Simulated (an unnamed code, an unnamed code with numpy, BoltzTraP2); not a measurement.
# SnO2 (Cassiterite): band edges, effective masses and transport, part 4 of 4

Wanted: the gap, valleys, effective masses and constant-relaxation-time transport of SnO2 (Cassiterite).

unnamed code; DFT LDA, scalar-relativistic, plane waves, PAW.

So far, gap on the ground-state mesh (eV): step 2 (a first look on a coarse mesh) 1.13; step 3 (relaxing the atoms, k-mesh 6×6×8, smearing width 0.02 eV) 1.11; step 5 (k-mesh 6×6×8, smearing width 0.01 eV, other band count) 1.11. Also hole density-of-states mass at 300 K (m_e): step 6 (transport from the interpolated bands) 1.44.

## 7. BoltzTraP2

A public code on the same bands checks the own sums.

This step: DFT LDA, scalar-relativistic, plane waves, PAW; rigid bands, constant relaxation time (BoltzTraP2 26.3.1).

Command:

```
btp2 -vv -n 4 interpolate -m 3 -e -0.1 -E 0.1 boltztrap.boltztrap
btp2 -vv -n 4 integrate interpolation.bt2 200:900:200
```

Numbers of over 12 decimals in the logs are rounded to 6 here.

The program printed:

```text
[... loader messages cut ...]
INFO    │ successfully loaded a VASP calculation
INFO    │ Fermi energy: 0.357186
INFO    │ Number of independent second-order linear response tensors: 2
INFO    │ Nvalence (before BANDANA) = 52.0
INFO    │ BANDANA output
INFO    │ 19 0.177575 0.260667 True
INFO    │ 20 0.218228 0.279663 True
INFO    │ 21 0.227802 0.291156 True
INFO    │ 22 0.242545 0.304143 True
INFO    │ 23 0.274029 0.308553 True
INFO    │ 24 0.288861 0.312882 True
INFO    │ 25 0.289839 0.336750 True
INFO    │ 26 0.377622 0.566844 True
INFO    │ Nvalence (after BANDANA chops off low and high lying bands) = 14.0
INFO    │ there are 189 irreducible k points in the input
INFO    │ 567 irreducible k points have been requested
INFO    │ 16 unique rotations
INFO    │ 9072 total k points in the sphere
INFO    │ 732 irreducible k points have been generated
INFO    │ the interpolation took 0.0702 s
INFO    │ about to save the results to <dir>
INFO    │ saving the results took 0.0274 s
INFO    │ successfully loaded a BT2 calculation
INFO    │ Fermi energy: 0.357186
INFO    │ sucessfully loaded interpolation.bt2
INFO    │ rebuilding the bands took 0.0882 s
INFO    │ computing the DOS took 0.0586 s
INFO    │ smoothing the DOS took 0.000791 s
INFO    │ Temperatures: [200. 400. 600. 800.]
INFO    │ Fermi level from DFT: 0.357186
INFO    │ Refined Fermi level: 0.357167
INFO    │ Intrinsic chemical potential for each T: [0.35716728 0.35716728 0.35716728 0.35716728]
INFO    │ Chemical potentials: [0.20132169 0.20163813 0.20195456 ... 0.54275802 0.54307445 0.54339089]
INFO    │ computing the FD moments took 0.462 s
INFO    │ trace output file: interpolation.trace
INFO    │ conductivity/seebeck output file: interpolation.condtens
INFO    │ Hall coefficient output file: interpolation.halltens
INFO    │ JSON output file: interpolation.btj
```

It took 4.7 s on 4 threads of Arm Neoverse V2, shared host; peak memory 0.5 GiB; 4.5 s of CPU time.

Resolved: 1.6 or more steps of the interpolation mesh to the thermal or Fermi wavevector, and some 400 points in the thermal shell; interpolated between the rows of .condtens and .halltens to the stated doping; y agrees with x. Transport, by row, the first 40 of 48 rows:

```
T (K)  doping (cm^-3, + holes)  mu - E_VBM (eV)  S x (uV/K)  S z (uV/K)  sigma/tau x (1/(Ω m s))  sigma/tau z (1/(Ω m s))  kappa_e/tau x (W/(m K s))  kappa_e/tau z (W/(m K s))  R_H xyz, B along z (cm³/C)  resolved by the mesh
  200                 -1.00e21            2.337        -0.3        11.9                  8.60e19                  8.42e19                    2.97e14                    3.26e14                    -0.00481                    no
  200                 -3.00e20            1.772       -29.9        18.1                  2.89e19                  4.25e19                    9.92e13                    1.59e14                     -0.0182                    no
  200                 -1.00e20            1.454          15           6                  1.23e19                  2.00e19                    3.33e13                    5.52e13                      -0.053                    no
  200                 -3.00e19            1.274       -23.9         4.2                  2.85e18                  4.29e18                    1.71e13                    1.74e13                      -0.266                    no
  200                 -1.00e19            1.196       -88.6       -90.7                  1.28e18                  1.63e18                    7.52e12                    8.12e12                      -0.631                    no
  200                 -1.00e18             1.11      -330.9      -424.9                  8.91e16                  4.72e16                    1.43e11                    8.97e10                        -9.6                    no
  200                  1.00e18           0.0543       473.6       488.3                  2.09e16                  1.45e16                    8.50e10                    5.61e10                        6.49                    no
  200                  1.00e19           0.0121       281.3       293.5                  2.04e17                  1.45e17                    8.61e11                    5.71e11                       0.657                    no
  200                  3.00e19          -0.0123       200.2       206.2                  5.97e17                  4.41e17                    2.56e12                    1.75e12                       0.221                    no
  200                  1.00e20          -0.0499       120.9       119.7                  1.99e18                  1.50e18                    8.49e12                    6.08e12                      0.0637                    no
  200                  3.00e20          -0.1058        65.4        70.2                  5.70e18                  4.08e18                    2.54e13                    1.90e13                      0.0204                    no
  200                  1.00e21          -0.2142        38.2          28                  1.52e19                  1.24e19                    7.60e13                    5.46e13                     0.00649                    no
  400                 -1.00e21            2.339         4.6        -3.6                  7.25e19                  7.59e19                    5.93e14                    7.19e14                    -0.00576                    no
  400                 -3.00e20            1.768       -34.1       -17.4                  2.49e19                  3.71e19                    2.34e14                    2.82e14                     -0.0213                    no
  400                 -1.00e20            1.457        -8.6       -13.1                  9.96e18                  1.51e19                    9.56e13                    9.00e13                     -0.0656                    no
  400                 -3.00e19            1.274       -75.3       -51.6                  3.22e18                  3.87e18                    3.41e13                    3.98e13                      -0.232                    no
  400                 -1.00e19            1.182      -132.9      -147.4                  1.33e18                  1.58e18                    1.01e13                    9.30e12                      -0.597                    no
  400                 -1.00e18            1.072      -332.5        -376                  1.29e17                  1.20e17                    7.59e11                    5.92e11                        -6.4                    no
  400                  1.00e18           0.1457       579.6       582.4                  1.94e16                  1.42e16                    1.47e11                    1.08e11                        6.42                   yes
  400                  1.00e19           0.0648       382.9       385.2                  1.93e17                  1.42e17                    1.47e12                    1.09e12                       0.642                   yes
  400                  3.00e19           0.0236       291.6         293                  5.76e17                  4.26e17                    4.39e12                    3.29e12                       0.213                   yes
  400                  1.00e20           -0.029       197.4       197.7                  1.89e18                  1.40e18                    1.46e13                    1.12e13                      0.0633                   yes
  400                  3.00e20           -0.094       122.3       125.3                  5.38e18                  3.98e18                    4.35e13                    3.45e13                      0.0208                    no
  400                  1.00e21          -0.2074        63.6        73.2                  1.51e19                  1.19e19                    1.35e14                    1.13e14                     0.00634                   yes
  600                 -1.00e21            2.338        -5.1       -18.5                  6.88e19                  7.54e19                    9.50e14                    1.18e15                     -0.0061                    no
  600                 -3.00e20            1.764       -38.6         -31                  2.48e19                  3.42e19                    3.83e14                    4.09e14                     -0.0216                    no
  600                 -1.00e20            1.454         -51       -43.8                  9.92e18                  1.32e19                    1.50e14                    1.54e14                     -0.0651                    no
  600                 -3.00e19            1.264      -115.6      -111.3                  3.36e18                  3.90e18                    4.56e13                    5.79e13                      -0.218                    no
  600                 -1.00e19            1.161      -181.1      -187.2                  1.24e18                  1.45e18                    1.46e13                    1.55e13                      -0.624                    no
  600                 -1.00e18            1.018      -373.5        -394                  1.27e17                  1.35e17                    1.31e12                    1.24e12                       -6.27                    no
  600                  1.00e18           0.2538       637.6       643.5                  1.80e16                  1.35e16                    1.94e11                    1.61e11                        6.42                   yes
  600                  1.00e19           0.1336       439.9       445.9                  1.80e17                  1.35e17                    1.95e12                    1.62e12                       0.641                   yes
  600                  3.00e19           0.0744       346.8       352.9                  5.37e17                  4.03e17                    5.83e12                    4.88e12                       0.214                   yes
  600                  1.00e20            0.004       248.1       254.6                  1.76e18                  1.32e18                    1.94e13                    1.64e13                      0.0639                   yes
  600                  3.00e20          -0.0739       165.4       174.6                  5.04e18                  3.82e18                    5.76e13                    4.99e13                      0.0212                   yes
  600                  1.00e21          -0.1951          93       109.2                  1.44e19                  1.17e19                    1.82e14                    1.65e14                     0.00642                   yes
  800                 -1.00e21            2.336       -16.1         -26                  6.76e19                  7.65e19                    1.28e15                    1.58e15                     -0.0062                    no
  800                 -3.00e20            1.759       -46.8       -42.4                  2.51e19                  3.26e19                    5.01e14                    5.51e14                     -0.0213                    no
  800                 -1.00e20            1.448       -77.3       -71.4                  9.98e18                  1.24e19                    1.86e14                    2.11e14                     -0.0639                    no
  800                 -3.00e19            1.249      -144.3      -146.3                  3.35e18                  3.92e18                    5.56e13                    6.77e13                      -0.214                    no
```

Where its mesh resolves the carriers it lies within 2 µV/K of the own sums, in the mean over directions.

## 8. Transport again, with the gap or the interpolation changed

A gap that is too small overstates the minority carriers when hot, so the conduction bands are shifted up rigidly.

This step: DFT LDA, scalar-relativistic, plane waves, PAW (unnamed code with numpy post-processing).

This step gave:

* gap used: 3.56 eV

Mean of the diagonal. Table of Seebeck coefficient by n-type doping:

```
n-type doping (cm^-3)  300 K (μV/K)  600 K (μV/K)  900 K (μV/K)
               1.0e17          -478          -571          -628
               1.0e18          -283          -374          -430
               3.0e18          -196          -282          -337
               1.0e19             -          -188          -239
               3.0e19             -          -115          -158
               1.0e20         -30.4         -60.5         -88.7
               3.0e20         -17.1         -33.4         -49.9
               1.0e21          -8.4             -             -
```

Mean of the diagonal. The Seebeck coefficient by p-type doping:

```
p-type doping (cm^-3)  300 K (μV/K)  600 K (μV/K)  900 K (μV/K)
               1.0e17           737           837           901
               1.0e18           539           638           703
               3.0e18           445           544           608
               1.0e19           342           441           505
               3.0e19           252           348           411
               1.0e20           161           249           310
               3.0e20          95.7           168           224
               1.0e21          51.2          98.9           144
```

Settings: bands on 10×10×16 points, 1241 star functions (5 a point), sums on 60×60×90; conduction bands shifted by 2.45 eV, to a gap of 3.56 eV (a typed value near the measured gaps).

For p-type 1e18 cm⁻³ at 900 K the Seebeck coefficient goes from 674 to 703 µV/K.

## 9. Summary of results

```yaml
gap: 1.112 eV, direct
valence_band_maximum: Γ
conduction_band_minimum: Γ
electron_masses_m: 0.179, 0.203, 0.203
hole_masses_m: 1.24, 1.24, 1.7
seebeck_coefficient_at_300_k_p_type_1e19_cm_minus3_x_y_z: 342, 342, 344 µV/K
```

**Reading.** SnO2 (Cassiterite) has a direct gap of 1.11 eV at this level, from Γ to Γ, with conductivity masses of 0.19 mₑ (from the curvature) for electrons and 1.4 mₑ for holes. The conduction valley is nearly isotropic. At 1e20 cm⁻³ and 300 K the power factor over τ is larger for holes, by a factor of 4.5; equal relaxation times are assumed, which favours heavy bands. At low doping and high temperature, carriers excited across this gap cut the Seebeck coefficient and raise the Lorenz number. BoltzTraP2 and the finer own interpolation differ by 1 µV/K in the median over 6 shared points, 1 at most. Between 1e17 and 1e18 cm⁻³ the Seebeck coefficient of holes falls by 198 µV/K, the (k/e) ln 10 = 198 µV/K a decade of a non-degenerate gas. The Lorenz number goes from 1.85 there (1.86 for one parabolic band at constant τ) to 2.33 at 1e21 cm⁻³, near the degenerate limit of 2.44, in 1e-8 V²/K². Semilocal functionals usually give gaps that are too small, and light masses that are too light along with them. Spin–orbit coupling is left out, which can shift and split bands of the heavier elements. Heavy hole masses rest on level differences of a few meV, which the changing plane-wave count disturbs at this cutoff; they can be off by a quarter.

Calculation against experiment:

| quantity | measured | LDA |
| --- | --- | --- |
| band gap (least gap) (eV) | 3.6 | 1.11 (-2.49 eV) |

Measured values from pmc:11656248 (2024).

**Verdict.** The band gap is off by -2.49 eV. Local and semilocal functionals usually give gaps below the measured ones. Spin-orbit coupling, left out here, can change the gap with such heavy elements. Zero-point and thermal motion shift the measured gap.

[Launcher and loader lines and one remark on files are left out of these logs.]

[Logs are printed without paths, hosts, clocks, repeated set-up lines and the standing remarks that a program may print on its own settings, such as how far it seeks lower states.]

[Hosts, paths, dates, database ids (printed as entryN), source tags and the programs' standing remarks are cut or masked in the printed files.]
